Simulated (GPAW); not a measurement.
**NaH (Fm-3m): how ε∞ follows the gap**

The empty bands of NaH (Fm-3m) are shifted up rigidly by Δ, and ε∞ is computed for each shift.

The structure is cubic, space group Fm-3m (No. 225). Conventional cell: a = 4.880 Å, b = 4.880 Å, c = 4.880 Å, α = 90.00°, β = 90.00°, γ = 90.00°. Na on site a is surrounded by 6 H at 2.44 Å. H on site b has 6 Na at 2.44 Å as nearest neighbours.

Method: GPAW 26.7.0, PBE, RPA, k-mesh 12×12×12, local fields up to 50 eV, Lorentzian half width 0.15 eV.

Launch of the response step: `OMP_NUM_THREADS=1 python df.py`. The series took 69 s in all, its band step included, on 1 thread of Arm Neoverse V1 (shared host).

```
Δ (eV)     ε∞
  0.00  2.819
  0.40  2.716
  0.80  2.625
  1.20  2.543
  1.60  2.470
  2.00      ?
```

With one effective transition at E₀ and fixed dipole strength, ε∞ − 1 = A/(E₀ + Δ), so 1/(ε∞ − 1) is linear in Δ.

Working, on the rows shown:

| x = Δ (eV) | y = 1/(ε∞ − 1) |
| --- | --- |
| 0 | 0.549753 |
| 0.4 | 0.582751 |
| 0.8 | 0.615385 |
| 1.2 | 0.648088 |
| 1.6 | 0.680272 |

Means: x̄ = 0.8, ȳ = 0.61525. Σ(x − x̄)(y − ȳ) = 0.1306, Σ(x − x̄)² = 1.6. Slope = 0.1306 / 1.6 = 0.08159; intercept = ȳ − slope · x̄ = 0.54997. Turned back into ε∞, the line misses the rows shown by at most 0.00073.

Question: What does the fit predict for the withheld row, and how well does it do?

Answer: At x = 2 the line gives y = 0.71316, that is 2.402. The run gave 2.404, so the extrapolation is off by 0.0018, 0.4 % of the range in the table.

Refitted with all rows, the slope is 0.08127 and the intercept 0.55015. These give E₀ = intercept/slope = 6.8 eV. Over the first step ε∞ falls by 9 % per eV. Excitons are left out; PBE gaps are as a rule too small. The values come from a sum over the points of one k-mesh and carry its error, which grows as the direct gap shrinks. The local-field cutoff holds few shells of reciprocal vectors for this small cell, so ε∞ can read a few per cent high.

[Logs are printed without paths, hosts, clocks, repeated set-up lines and the standing remarks that a program may print on its own settings, such as how far it seeks lower states.]
